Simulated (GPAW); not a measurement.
CaS (Fm-3m): how ε∞ follows the gap

The empty bands of CaS (Fm-3m) are shifted up rigidly by Δ, and ε∞ is computed for each shift.

Symmetry: Fm-3m, No. 225, cubic system. Conventional cell: a = 5.686 Å, b = 5.686 Å, c = 5.686 Å, α = 90.00°, β = 90.00°, γ = 90.00°. Ca on site a has 6 S at 2.84 Å as nearest neighbours. Around S on site b lie 6 Ca at 2.84 Å.

Method: GPAW 26.7.0, PBE, RPA, k-mesh 11×11×11, local fields up to 50 eV, Lorentzian half width 0.15 eV.

Launch of the response step: `OMP_NUM_THREADS=1 python df.py`. The series took 2.7 min in all, its band step included, on 1 thread of Arm Neoverse V1 (shared host).

```
Δ (eV)     ε∞
  0.00      ?
  0.40  4.485
  0.80  4.302
  1.20  4.140
  1.60  3.995
  2.00  3.864
```

With one effective transition at E₀ and fixed dipole strength, ε∞ − 1 = A/(E₀ + Δ), so 1/(ε∞ − 1) is linear in Δ.

Working, on the rows shown:

| x = Δ (eV) | y = 1/(ε∞ − 1) |
| --- | --- |
| 0.4 | 0.286944 |
| 0.8 | 0.302847 |
| 1.2 | 0.318471 |
| 1.6 | 0.33389 |
| 2 | 0.349162 |

Means: x̄ = 1.2, ȳ = 0.31826. Σ(x − x̄)(y − ȳ) = 0.06219, Σ(x − x̄)² = 1.6. Slope = 0.06219 / 1.6 = 0.03887; intercept = ȳ − slope · x̄ = 0.27162. Turned back into ε∞, the line misses the rows shown by at most 0.0027.

Problem. Fill in the last column of the withheld row.

Solution. At x = 0 the line gives y = 0.27162, that is 4.682. The run gave 4.694, so the extrapolation is off by 0.012, 1.5 % of the range in the table.

Refitted with all rows, the slope is 0.03919 and the intercept 0.27114. These give E₀ = intercept/slope = 6.9 eV, far above the least direct gap of 3.20 eV: most of the screening comes from transitions well over the edge. Over the first step ε∞ falls by 11 % per eV. The cell comes from an older database entry, whose edges can be off by a per cent or so. Excitons are left out; PBE gaps are as a rule too small. The values come from a sum over the points of one k-mesh and carry its error, which grows as the direct gap shrinks.

[Logs are printed without paths, hosts, clocks, repeated set-up lines and the standing remarks that a program may print on its own settings, such as how far it seeks lower states.]
